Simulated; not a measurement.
Computed results, one entry a study.

```
! title: GeMo3 (Pm-3n) as a reference phase
! method: plane-wave PAW DFT, PBEsol; relaxation of a reference phase for chemical potentials; PAW set soft_1
! program: unnamed code
! settings: cutoff 420 eV, 8×8×8 k-mesh, smearing width 0.05 eV, PAW set soft 1
! cost: 1 run, 18 s in all on 4 threads of Arm Neoverse V2, shared host (the runs of this entry)
! formation energy from Ge (diamond) and Mo (bcc): -0.200 eV/atom
! volume per atom, start and end: 15.07 and 14.78 Å³
! cell vectors at the end, lengths: 4.908, 4.908, 4.908 Å
CELL_PARAMETERS angstrom
4.90834 0.00000 0.00000
0.00000 4.90834 0.00000
0.00000 0.00000 4.90834
ATOMIC_POSITIONS crystal
Ge 0.00000 0.00000 0.00000
Ge 0.50000 0.50000 0.50000
Mo 0.25000 0.00000 0.50000
Mo 0.75000 0.00000 0.50000
Mo 0.00000 0.50000 0.25000
Mo 0.00000 0.50000 0.75000
Mo 0.50000 0.75000 0.00000
Mo 0.50000 0.25000 0.00000
```

[Logs are printed without paths, hosts, clocks, repeated set-up lines and the standing remarks that a program may print on its own settings, such as how far it seeks lower states.]

[Hosts, paths, dates, database ids (printed as entryN), source tags and the programs' standing remarks are cut or masked in the printed files.]
